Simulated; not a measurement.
## LiVCuO4: parallel and opposed starts

Aim: find out whether LiVCuO4 carries moments, and which collinear order costs least.

Method: PBE with U = 6 eV on Cu d and U = 3.2 eV on V d; plane-wave spin-polarised DFT, collinear, default PAW files, self-consistent single point.

**What experiment says.**

“Anisotropic spin fluctuations in the quasi one-dimensional frustrated magnet LiCuVO4” (2013, arxiv:1307.2346) reports for LiCuVO4, orthorhombic, by analysis of 7Li NMR line shape (flux-grown single crystal, helical phase): moment (Cu ordered moment in helical state, H along a, 4 T) 0.25 μB [estimated from NMR line shape with an assumed helical structure and hyperfine couplings …].

### 1. Set-up

Symmetry: Imma, No. 74, orthorhombic system. The conventional cell has a = 5.662 Å, b = 5.809 Å, c = 8.758 Å, α = 90.00°, β = 90.00°, γ = 90.00°. Nearest to Li lie 6 O at 2.11 to 2.18 Å. V has 4 O at 1.67 to 1.80 Å nearest. Cu has 6 O at 1.97 to 2.41 Å nearest. O has 1 V at 1.67 Å and 2 Li at 2.11 Å and 1 Cu at 2.41 Å nearest. Nearest to O lie 1 V at 1.80 Å and 2 Cu at 1.97 Å and 1 Li at 2.18 Å. Farther neighbours and most contacts between anions are not listed.

### 2. Run 1 (ferro ++++)

A self-consistent run from these starting moments shows which magnetic state they lead to.

All moments start parallel, the simplest order.

input.yaml reads:

```yaml
crystal:
  lattice:
    - [-2.831, 2.9045, 4.379]
    - [2.831, -2.9045, 4.379]
    - [2.831, 2.9045, -4.379]
  atoms:
    - { symbol: Li, position: [0.0, 0.0, 0.5] }
    - { symbol: Li, position: [0.0, 0.5, 0.0] }
    - { symbol: V, position: [0.636, 0.386, 0.25], spin: 2.0 }
    - { symbol: V, position: [0.364, 0.614, 0.75], spin: 2.0 }
    - { symbol: Cu, position: [0.0, 0.0, 0.0], spin: 1.0 }
    - { symbol: Cu, position: [0.5, 0.0, 0.5], spin: 1.0 }
    - { symbol: O, position: [0.2912, 0.2748, 0.0164] }
    - { symbol: O, position: [0.7584, 0.2748, 0.4836] }
    - { symbol: O, position: [0.7088, 0.7252, 0.9836] }
    - { symbol: O, position: [0.2416, 0.7252, 0.5164] }
    - { symbol: O, position: [0.2493, 0.2345, 0.4852] }
    - { symbol: O, position: [0.2493, 0.7641, 0.0148] }
    - { symbol: O, position: [0.7507, 0.2359, 0.9852] }
    - { symbol: O, position: [0.7507, 0.7655, 0.5148] }
magnetization:
  spin_polarized: true
kpoints:
  mp_grid: { grid: [6, 6, 6] }
hamiltonian:
  xc: pbe
  hubbard:
    sites: [{ species: Cu, l: d, u_eff: 6.0 }, { species: V, l: d, u_eff: 3.2 }]
scf:
  occupations: { method: fermi_dirac, width: 0.1 }
checkpoint:
  write: ground.run
  compress: false
  write_wavefunctions: false
  write_every: 100000
```

The run is started by

```console
> dft run input.yaml --threads 4 --pin off --max-ram 15360MiB --backend cpu --events-out ev --progress --plain --runs-dir out
```

Numbers of over 12 decimals in the logs are rounded to 6 here.

Output:

```text
Li: projections on atomic orbitals take those of the free atom 1s2 2s1, of charge +0.00 (hamiltonian.pseudopotentials.projection_atoms); the dataset's partial waves leave at most 8.9e-11 of an orbital's norm unspanned inside its sphere
V: projections on atomic orbitals take those of the free atom [Ne] 3s2 3p6 3d3 4s2, of charge +0.00 (hamiltonian.pseudopotentials.projection_atoms); the dataset's partial waves leave at most 5.8e-7 of an orbital's norm unspanned inside its sphere
Cu: projections on atomic orbitals take those of the free atom [Ne] 3s2 3p6 3d10 4s1, of charge +0.00 (hamiltonian.pseudopotentials.projection_atoms); the dataset's partial waves leave at most 2.0e-6 of an orbital's norm unspanned inside its sphere
O: projections on atomic orbitals take those of the free atom [He] 2s2 2p4, of charge +0.00 (hamiltonian.pseudopotentials.projection_atoms); the dataset's partial waves leave at most 1.9e-8 of an orbital's norm unspanned inside its sphere
Engine: dft, aarch64-unknown-linux-gnu
Pseudopotentials: kind: paw
Pseudopotential: Li, paw, valence charge 3, recommended cutoff 420 eV (normal), Li.paw
Pseudopotential: V, paw, valence charge 13, recommended cutoff 420 eV (normal), V.paw
Pseudopotential: Cu, paw, valence charge 19, recommended cutoff 420 eV (normal), Cu.paw
Pseudopotential: O, paw, valence charge 6, recommended cutoff 420 eV (normal), O.paw
Functional definition: PBE
  parameter kappa = 0.804
  parameter beta = 0.066725
  exchange = pbe_x(kappa = kappa, mu = beta*pi^2/3)
  correlation = pbe_c(beta = beta)
Crystal: 14 atoms, lattice volume = 144.028 Å³
Basis set: ecut = 420 eV, 2795 PW (Γ)
Bands: 76, of which v1, the nominal top of the filled ones, is band 59 counted from 1 (58 counted from 0)
Symmetry: 8 space group operations
Space group: Imma (ITA 74), of the structure as read, at distance tolerance 5.2e-5 Å
Magnetic group: BNS 74.554 (UNI 652), of the structure as read, at distance tolerance 5.2e-5 Å
k-points: 46 of 216
Non-local potential: Li, projectors of the file, l = 0: 3, l = 1: 2, l = 2: 1
Non-local potential: V, projectors of the file, l = 0: 3, l = 1: 2, l = 2: 3, l = 3: 1
Non-local potential: Cu, projectors of the file, l = 0: 3, l = 1: 2, l = 2: 3, l = 3: 1
Non-local potential: O, projectors of the file, l = 0: 2, l = 1: 2, l = 2: 1
PAW form: soft (Blöchl's): semilocal exchange-correlation on the pseudo side does not see the compensation charge
PAW one-centre angular grid: Li, 110 points (default); XC on 64 Gauss nodes
PAW one-centre angular grid: V, 590 points (default); XC on 64 Gauss nodes
PAW one-centre angular grid: Cu, 590 points (default); XC on 64 Gauss nodes
PAW one-centre angular grid: O, 110 points (default); XC on 64 Gauss nodes
Initial density: superposition of atomic densities (chi_scale 0.1, normalization cell, long waves kept (reshape's long-wave potential 0.05 eV rms))
Starting moments: Σ|m| = 6 μB on 4 of 14 sites
Initial wavefunctions: pseudopotential atomic-orbital guess
Functional: x = pbe(κ = 0.804, μ = 0.219515), c = pbe(β = 0.066725)
SCF iter   1: F=—  HF=-24019.620097 eV  |F-HF|=—  |Δ(HF+E_count)|=         —  Δρ=1.15e-1 (↑4.24e-2 ↓1.15e-1)  dr2=1.22e1  dr2_m=6.00e0  M=1.128 μB ∫|m|=3.017 μB  β_m=0.30  ethr=3.10e-3  ⟨swp⟩=5.8  Hψ=23773  notcnv=0  defer=52
preconditioner: auto → Kerker (q_TF=auto, 2.639 Å⁻¹)  [metal: Δε(μ)=0.016 eV  Ē_g=11.795 eV  σ=0.100 eV  W_gap=0.04  n_scr=54 (ndim 8)  ℏωp=28.0 eV  f_vac=0.000  D(μ)=5.71/eV (n_scr^D=58)]
spin=Collinear: Kerker preconditioning applied to the charge; magnetization (m = ρ↑ − ρ↓) channel mixes plain (no charge-response kernel on spin).
SCF iter   2: F=—  HF=-24018.369591 eV  |F-HF|=—  |Δ(HF+E_count)|=    1.25e0  Δρ=5.41e-2 (↑4.18e-2 ↓5.41e-2)  dr2=2.10e0  dr2_m=2.47e0  M=1.508 μB ∫|m|=3.124 μB  β_m=0.30  ethr=3.10e-3  ⟨swp⟩=2.0  Hψ=14248  notcnv=0  defer=751
SCF iter   3: F=—  HF=-24018.848842 eV  |F-HF|=—  |Δ(HF+E_count)|=   4.79e-1  Δρ=3.77e-2 (↑3.14e-2 ↓3.77e-2)  dr2=9.98e-1  dr2_m=1.28e0  M=1.711 μB ∫|m|=3.097 μB  β_m=0.30  ethr=1.78e-3  ⟨swp⟩=2.0  Hψ=8846  notcnv=0  defer=722
SCF iter   4: F=—  HF=-24019.466936 eV  |F-HF|=—  |Δ(HF+E_count)|=   6.18e-1  Δρ=2.54e-2 (↑2.54e-2 ↓2.48e-2)  dr2=1.79e-1  dr2_m=7.67e-1  M=1.885 μB ∫|m|=3.071 μB  β_m=0.30  ethr=8.46e-4  ⟨swp⟩=2.0  Hψ=10867  notcnv=0  defer=722
SCF iter   5: F=—  HF=-24019.927227 eV  |F-HF|=—  |Δ(HF+E_count)|=   4.60e-1  Δρ=2.27e-2 (↑2.12e-2 ↓2.27e-2)  dr2=3.36e-1  dr2_m=5.36e-1  M=1.972 μB ∫|m|=3.019 μB  β_m=0.30  ethr=1.52e-4  ⟨swp⟩=2.3  Hψ=10991  notcnv=0  defer=722
SCF iter   6: F=—  HF=-24020.165268 eV  |F-HF|=—  |Δ(HF+E_count)|=   2.38e-1  Δρ=1.66e-2 (↑1.64e-2 ↓1.66e-2)  dr2=4.09e-2  dr2_m=3.54e-1  M=1.986 μB ∫|m|=2.894 μB  β_m=0.30  ethr=1.52e-4  ⟨swp⟩=2.0  Hψ=10966  notcnv=0  defer=720
SCF iter   7: F=—  HF=-24020.340877 eV  |F-HF|=—  |Δ(HF+E_count)|=   1.76e-1  Δρ=1.43e-2 (↑1.33e-2 ↓1.43e-2)  dr2=1.66e-2  dr2_m=2.48e-1  M=1.993 μB ∫|m|=2.798 μB  β_m=0.30  ethr=3.46e-5  ⟨swp⟩=2.0  Hψ=10692  notcnv=0  defer=720
SCF iter   8: F=—  HF=-24020.468039 eV  |F-HF|=—  |Δ(HF+E_count)|=   1.27e-1  Δρ=1.18e-2 (↑1.18e-2 ↓1.17e-2)  dr2=1.31e-2  dr2_m=1.80e-1  M=1.997 μB ∫|m|=2.698 μB  β_m=0.30  ethr=1.41e-5  ⟨swp⟩=2.0  Hψ=9675  notcnv=0  defer=720
SCF iter   9: F=—  HF=-24020.552397 eV  |F-HF|=—  |Δ(HF+E_count)|=   8.44e-2  Δρ=1.06e-2 (↑9.81e-3 ↓1.06e-2)  dr2=2.61e-2  dr2_m=1.33e-1  M=1.998 μB ∫|m|=2.616 μB  β_m=0.30  ethr=1.11e-5  ⟨swp⟩=2.2  Hψ=9756  notcnv=0  defer=718
SCF iter  10: F=—  HF=-24020.607072 eV  |F-HF|=—  |Δ(HF+E_count)|=   5.47e-2  Δρ=8.41e-3 (↑8.41e-3 ↓8.11e-3)  dr2=2.25e-2  dr2_m=8.29e-2  M=1.998 μB ∫|m|=2.519 μB  β_m=0.30  ethr=1.11e-5  ⟨swp⟩=2.1  Hψ=12852  notcnv=0  defer=662
[...]
spin-set hold released at iteration 14 (site moments contracting): the magnetisation degrees of freedom join the quasi-Newton model from the next iteration; the mixer history was flushed
SCF iter  15: F=—  HF=-24020.709649 eV  |F-HF|=—  |Δ(HF+E_count)|=   8.39e-3  Δρ=4.29e-3 (↑3.56e-3 ↓4.29e-3)  dr2=5.36e-3  dr2_m=1.95e-2  M=2.000 μB ∫|m|=2.267 μB  β_m=0.65  ethr=2.81e-6  ⟨swp⟩=2.0  Hψ=12293  notcnv=0  defer=569
SCF iter  16: F=—  HF=-24020.733469 eV  |F-HF|=—  |Δ(HF+E_count)|=   2.38e-2  Δρ=3.44e-3 (↑2.42e-3 ↓3.44e-3)  dr2=2.45e-2  dr2_m=4.38e-3  M=2.000 μB ∫|m|=2.134 μB  β_m=0.56  ethr=2.81e-6  ⟨swp⟩=2.0  Hψ=12284  notcnv=0  defer=563
SCF iter  17: F=—  HF=-24020.729534 eV  |F-HF|=—  |Δ(HF+E_count)|=   3.93e-3  Δρ=8.03e-4 (↑4.18e-4 ↓8.03e-4)  dr2=7.26e-4  dr2_m=3.73e-4  M=2.000 μB ∫|m|=2.111 μB  β_m=0.78  ethr=2.81e-6  ⟨swp⟩=2.1  Hψ=12356  notcnv=0  defer=561
SCF iter  18: F=—  HF=-24020.730429 eV  |F-HF|=—  |Δ(HF+E_count)|=   8.95e-4  Δρ=8.86e-4 (↑5.22e-4 ↓8.86e-4)  dr2=1.19e-3  dr2_m=2.89e-4  M=2.000 μB ∫|m|=2.111 μB  β_m=0.89  ethr=6.15e-7  ⟨swp⟩=2.0  Hψ=10588  notcnv=0  defer=516
SCF iter  19: F=—  HF=-24020.730673 eV  |F-HF|=—  |Δ(HF+E_count)|=   2.44e-4  Δρ=7.63e-4 (↑2.02e-4 ↓7.63e-4)  dr2=1.21e-3  dr2_m=1.19e-4  M=2.000 μB ∫|m|=2.111 μB  β_m=0.95  ethr=6.15e-7  ⟨swp⟩=2.0  Hψ=10800  notcnv=0  defer=516
SCF iter  20: F=—  HF=-24020.730688 eV  |F-HF|=—  |Δ(HF+E_count)|=   1.48e-5  Δρ=2.91e-4 (↑2.91e-4 ↓2.59e-4)  dr2=3.33e-4  dr2_m=1.50e-5  M=2.000 μB ∫|m|=2.113 μB  β_m=0.79  ethr=6.15e-7  ⟨swp⟩=2.6  Hψ=10143  notcnv=0  defer=516
SCF iter  21: F=—  HF=-24020.730612 eV  |F-HF|=—  |Δ(HF+E_count)|=   7.55e-5  Δρ=8.06e-5 (↑6.59e-5 ↓8.06e-5)  dr2=1.92e-5  dr2_m=1.69e-6  M=2.000 μB ∫|m|=2.113 μB  β_m=0.77  ethr=2.82e-7  ⟨swp⟩=2.1  Hψ=11423  notcnv=0  defer=516
SCF iter  22: F=—  HF=-24020.730612 eV  |F-HF|=—  |Δ(HF+E_count)|=   1.04e-7  Δρ=2.36e-5 (↑2.09e-5 ↓2.36e-5)  dr2=1.18e-6  dr2_m=2.76e-7  M=2.000 μB ∫|m|=2.114 μB  β_m=0.88  ethr=1.62e-8  ⟨swp⟩=2.0  Hψ=9904  notcnv=0  defer=516
SCF iter  23: F=—  HF=-24020.730613 eV  |F-HF|=—  |Δ(HF+E_count)|=   5.34e-7  Δρ=5.91e-6 (↑5.44e-6 ↓5.91e-6)  dr2=1.89e-7  dr2_m=7.06e-9  M=2.000 μB ∫|m|=2.114 μB  β_m=0.89  ethr=9.96e-10  ⟨swp⟩=2.0  Hψ=9321  notcnv=0  defer=516
SCF iter  24: F=-24020.730613 eV  HF=-24020.730613 eV  |F-HF|=2.99e-8  |Δ(HF+E_count)|=   4.69e-9  Δρ=3.83e-6 (↑1.69e-6 ↓3.83e-6)  dr2=5.23e-8  dr2_m=2.56e-9  M=2.000 μB ∫|m|=2.114 μB  ethr=8.47e-11  ⟨swp⟩=2.0  Hψ=12788  notcnv=0
SCF 1 converged in 24 iterations: F = -24020.730613 eV  dr2 = 5.23e-8
  greatest PAW one-centre occupation: 1.000 electrons in one spin orbital (limit 2), on the Cu atom at site 5 (counted from 0), in its partial waves of l = 0
SCF converged after 24 iterations
Magnetization: 1.9998 μB (59.9999 up, 58.0001 down)
Absolute magnetization: 2.0852 μB (∫|ρ↑−ρ↓|, with the PAW one-centre terms)
Spin contamination: 0.0044 ħ² per cell (⟨S²⟩ above its minimum at these occupations)
Per-site moments (μB) at R_I (Å): [(0.000129096, 0.869742), (0.000129096, 0.869742), (0.018873, 0.688994), (0.018873, 0.688994), (0.674859, 0.812792), (0.674859, 0.812792), (0.012950, 0.688994), (0.012950, 0.688994), (0.012950, 0.688994), (0.012950, 0.688994), (0.110915, 0.744445), (0.110915, 0.744445), (0.110915, 0.744445), (0.110915, 0.744445)]
Free energy (F): -24020.730613 eV
Harris-Foulkes:  -24020.730613 eV  (|F-HF|=2.99e-8)
Internal energy: -24020.730358 eV  (E = F + TS)
E sigma→0 (E₀):  -24020.730486 eV
Entropy (-TS):   -0.000254 eV (-0.018 meV/atom)
Fermi energy:    8.094942 eV
--- Per-component energies (eV) ---
  E_band       = -1784.457348
  E_kinetic    = 2708.621243
  E_local      = -16520.955977  (includes V_loc(G=0)·N_el)
  E_nonlocal   = 994.119399
  E_hartree    = 7004.384166
  E_xc         = -1049.166750
  E_vxc        = -1338.935719  (∫ρ·V_xc dr)
  E_hubbard    = 8.678364  (on-site DFT+U / exact-exchange correction)
  E_vhub       = -48.802838  (the Hubbard potential's part of the band-sum identity)
  E_paw        = -6845.297776  (= ΣΔE_a)
  E_vpaw       = -1587.277250  (= ΣTr[D̂ρ^β])
  E_aug_tail   = 0.020822  (compensation charges beyond the density's cutoff)
  E_ewald      = -10321.133850
  E_smearing   = -0.000254  (= −TS)
  E_closure    = 0.000000  (closes the sum)
  Σ components = -24020.730613   (vs F -24020.730613, Δ=0.00e0)
Occupation matrices written to <dir>
```

Run time: 41 s. Hardware: 4 threads of Arm Neoverse V1, shared host; peak memory 1.2 GiB; 2.4 min of CPU time.

Site moment by atom:

```csv
atom,site moment (μB)
Li1,0.000
Li2,0.000
V3,0.019
V4,0.019
Cu5,0.675
Cu6,0.675
O7,0.013
O8,0.013
O9,0.013
O10,0.013
O11,0.111
O12,0.111
O13,0.111
O14,0.111
```

The run ends ferromagnetic, with moments up to 0.675 μB; some typed moments fell under 0.15 μB.

### 3. Order 2, typed as antiferro +−+−

Opposed moments come next; the k mesh has the same density, so that energies compare.

To compare like with like, the orbital state of the lowest run so far is carried over.

input.yaml reads:

```yaml
crystal:
  lattice:
    - [-2.831, 2.9045, 4.379]
    - [2.831, -2.9045, 4.379]
    - [2.831, 2.9045, -4.379]
  atoms:
    - { symbol: Li, position: [0.0, 0.0, 0.5] }
    - { symbol: Li, position: [0.0, 0.5, 0.0] }
    - { symbol: V, position: [0.636, 0.386, 0.25], spin: 2.0 }
    - { symbol: V, position: [0.364, 0.614, 0.75], spin: -2.0 }
    - { symbol: Cu, position: [0.0, 0.0, 0.0], spin: 1.0 }
    - { symbol: Cu, position: [0.5, 0.0, 0.5], spin: -1.0 }
    - { symbol: O, position: [0.2912, 0.2748, 0.0164] }
    - { symbol: O, position: [0.7584, 0.2748, 0.4836] }
    - { symbol: O, position: [0.7088, 0.7252, 0.9836] }
    - { symbol: O, position: [0.2416, 0.7252, 0.5164] }
    - { symbol: O, position: [0.2493, 0.2345, 0.4852] }
    - { symbol: O, position: [0.2493, 0.7641, 0.0148] }
    - { symbol: O, position: [0.7507, 0.2359, 0.9852] }
    - { symbol: O, position: [0.7507, 0.7655, 0.5148] }
magnetization:
  spin_polarized: true
kpoints:
  mp_grid: { grid: [6, 6, 6] }
hamiltonian:
  xc: pbe
  hubbard:
    occupation_matrices:
      a2_more:
        matrix:
          - [0.2994, 0.0, 0.0, 0.0224, 0.0]
          - [0.0, 0.3254, 0.0, 0.0, 0.0]
          - [0.0, 0.0, 0.3643, 0.0, 0.0]
          - [0.0224, 0.0, 0.0, 0.3496, 0.0]
          - [0.0, 0.0, 0.0, 0.0, 0.2963]
      a2_less:
        matrix:
          - [0.2992, 0.0, 0.0, 0.0183, 0.0]
          - [0.0, 0.3084, 0.0, 0.0, 0.0]
          - [0.0, 0.0, 0.3601, 0.0, 0.0]
          - [0.0183, 0.0, 0.0, 0.3535, 0.0]
          - [0.0, 0.0, 0.0, 0.0, 0.2852]
      a3_more:
        matrix:
          - [0.2994, 0.0, 0.0, 0.0224, 0.0]
          - [0.0, 0.3254, 0.0, 0.0, 0.0]
          - [0.0, 0.0, 0.3643, 0.0, 0.0]
          - [0.0224, 0.0, 0.0, 0.3496, 0.0]
          - [0.0, 0.0, 0.0, 0.0, 0.2963]
      a3_less:
        matrix:
          - [0.2992, 0.0, 0.0, 0.0183, 0.0]
          - [0.0, 0.3084, 0.0, 0.0, 0.0]
          - [0.0, 0.0, 0.3601, 0.0, 0.0]
          - [0.0183, 0.0, 0.0, 0.3535, 0.0]
          - [0.0, 0.0, 0.0, 0.0, 0.2852]
      a4_more:
        matrix:
          - [0.9883, 0.0, -0.0003, -0.0013, 0.0]
          - [0.0, 0.9974, 0.0, 0.0, -0.0005]
          - [-0.0003, 0.0, 0.9968, -0.0001, 0.0]
          - [-0.0013, 0.0, -0.0001, 0.9966, 0.0]
          - [0.0, -0.0005, 0.0, 0.0, 0.988]
      a4_less:
        matrix:
          - [0.987, 0.0, -0.0004, -0.0015, 0.0]
          - [0.0, 0.9962, 0.0, 0.0, 0.0261]
          - [-0.0004, 0.0, 0.9967, -0.0001, 0.0]
          - [-0.0015, 0.0, -0.0001, 0.9966, 0.0]
          - [0.0, 0.0261, 0.0, 0.0, 0.3543]
      a5_more:
        matrix:
          - [0.9883, 0.0, 0.0003, -0.0013, 0.0]
          - [0.0, 0.9974, 0.0, 0.0, 0.0005]
          - [0.0003, 0.0, 0.9968, 0.0001, 0.0]
          - [-0.0013, 0.0, 0.0001, 0.9966, 0.0]
          - [0.0, 0.0005, 0.0, 0.0, 0.988]
      a5_less:
        matrix:
          - [0.987, 0.0, 0.0004, -0.0015, 0.0]
          - [0.0, 0.9962, 0.0, 0.0, -0.0261]
          - [0.0004, 0.0, 0.9967, 0.0001, 0.0]
          - [-0.0015, 0.0, 0.0001, 0.9966, 0.0]
          - [0.0, -0.0261, 0.0, 0.0, 0.3543]
    sites:
      - { site: 2, l: d, u_eff: 3.2, starting_ns: [{ spin: up, occupation_matrix: a2_more }, { spin: down, occupation_matrix: a2_less }] }
      - { site: 3, l: d, u_eff: 3.2, starting_ns: [{ spin: up, occupation_matrix: a3_less }, { spin: down, occupation_matrix: a3_more }] }
      - { site: 4, l: d, u_eff: 6.0, starting_ns: [{ spin: up, occupation_matrix: a4_more }, { spin: down, occupation_matrix: a4_less }] }
      - { site: 5, l: d, u_eff: 6.0, starting_ns: [{ spin: up, occupation_matrix: a5_less }, { spin: down, occupation_matrix: a5_more }] }
scf:
  occupations: { method: fermi_dirac, width: 0.1 }
  lower_state_search: "off"
checkpoint:
  write: ground.run
  compress: false
  write_wavefunctions: false
  write_every: 100000
```

Output:

```text
[...]
Crystal: 14 atoms, lattice volume = 144.028 Å³
Basis set: ecut = 420 eV, 2795 PW (Γ)
Bands: 76, of which v1, the nominal top of the filled ones, is band 59 counted from 1 (58 counted from 0)
Symmetry: 2 space group operations
[...]
k-points: 68 of 216 (time reversal used)
[...]
Starting moments: Σ|m| = 6 μB on 4 of 14 sites
Starting magnetic order: altermagnet, d-wave, planar spin-momentum locking; spin-degenerate planes through Γ normal to [1 0 1], [1 1 0] of the run's lattice
[...]
SCF iter   1: F=—  HF=-24019.717091 eV  |F-HF|=—  |Δ(HF+E_count)|=         —  Δρ=7.32e-2 (↑7.32e-2 ↓7.32e-2)  dr2=5.54e0  dr2_m=5.15e0  M=0.000 μB ∫|m|=3.015 μB  β_m=0.30  ethr=3.10e-3  ⟨swp⟩=5.8  Hψ=34281  notcnv=0  defer=381
[...]
spin=Collinear: Resta preconditioning applied to the charge; magnetization (m = ρ↑ − ρ↓) channel mixes plain (no charge-response kernel on spin).
SCF iter   2: F=—  HF=-24019.622830 eV  |F-HF|=—  |Δ(HF+E_count)|=   9.43e-2  Δρ=5.08e-2 (↑5.08e-2 ↓5.08e-2)  dr2=1.93e0  dr2_m=2.75e0  M=0.000 μB ∫|m|=2.896 μB  β_m=0.30  ethr=3.10e-3  ⟨swp⟩=2.0  Hψ=18000  notcnv=0  defer=768
[...]
SCF iter  19: F=-24020.723638 eV  HF=-24020.723638 eV  |F-HF|=1.37e-8  |Δ(HF+E_count)|=   7.60e-9  Δρ=2.40e-6 (↑2.40e-6 ↓2.23e-6)  dr2=1.90e-8  dr2_m=3.08e-9  M=0.000 μB ∫|m|=1.852 μB  ethr=5.49e-11  ⟨swp⟩=1.0  Hψ=25130  notcnv=0
SCF 1 converged in 19 iterations: F = -24020.723638 eV  dr2 = 1.90e-8
[...]
SCF converged after 19 iterations
Magnetization: 0.0000 μB (59.0000 up, 59.0000 down)
Absolute magnetization: 1.8471 μB (∫|ρ↑−ρ↓|, with the PAW one-centre terms)
[...]
Per-site moments (μB) at R_I (Å): [(-3.802455740321638e-9, 0.869742), (-3.802455797316169e-9, 0.869742), (-1.0236160571186837e-6, 0.688994), (1.2509598007307803e-6, 0.688994), (0.675983, 0.812792), (-0.675983, 0.812792), (-0.0096926, 0.688994), (0.00968396, 0.688994), (-0.00968353, 0.688994), (0.00969224, 0.688994), (-3.379226635555735e-6, 0.744445), (-3.379226635506422e-6, 0.744445), (3.1467120787449166e-6, 0.744445), (3.146712078693781e-6, 0.744445)]
Free energy (F): -24020.723638 eV
[...]
Internal energy: -24020.723425 eV  (E = F + TS)
E sigma→0 (E₀):  -24020.723532 eV
Entropy (-TS):   -0.000213 eV (-0.015 meV/atom)
Fermi energy:    8.069738 eV
[...]
--- Specified on-site occupations, and those of the state reported ---
  electrons in the specified blocks: 25.0786 specified, 25.0747 found
  site 2 (l=d) ↓: largest change of an orbital's occupation 0.0155; electrons 1.6064 specified, 1.6207 found; spectral distance 0.0123
  site 3 (l=d) ↑: largest change of an orbital's occupation 0.0155; electrons 1.6064 specified, 1.6207 found; spectral distance 0.0123
[...]
Occupation matrices written to <dir>
```

Run time: 85 s. Hardware: 4 threads; peak memory 1.5 GiB.

Site moment by atom:

```csv
atom,site moment (μB)
Li1,0.000
Li2,0.000
V3,0.000
V4,0.000
Cu5,0.676
Cu6,-0.676
O7,-0.010
O8,0.010
O9,-0.010
O10,0.010
O11,0.000
O12,0.000
O13,0.000
O14,0.000
```

The run ends antiferromagnetic, with moments up to 0.676 μB; some typed moments fell under 0.15 μB, 0.498 meV an atom above the first run in free energy.

(Continued in part 2 of 2.)

[Logs and program files are shortened in this print: banners, set-up blocks, solver, clock and traceback lines can be left out without a mark of their own.]

[Logs are printed without paths, hosts, clocks, repeated set-up lines and the standing remarks that a program may print on its own settings, such as how far it seeks lower states.]

[Hosts, paths, dates, database ids (printed as entryN), source tags and the programs' standing remarks are cut or masked in the printed files.]

[Where a cell is said to come from a database of computed structures, the database is the Materials Project.]
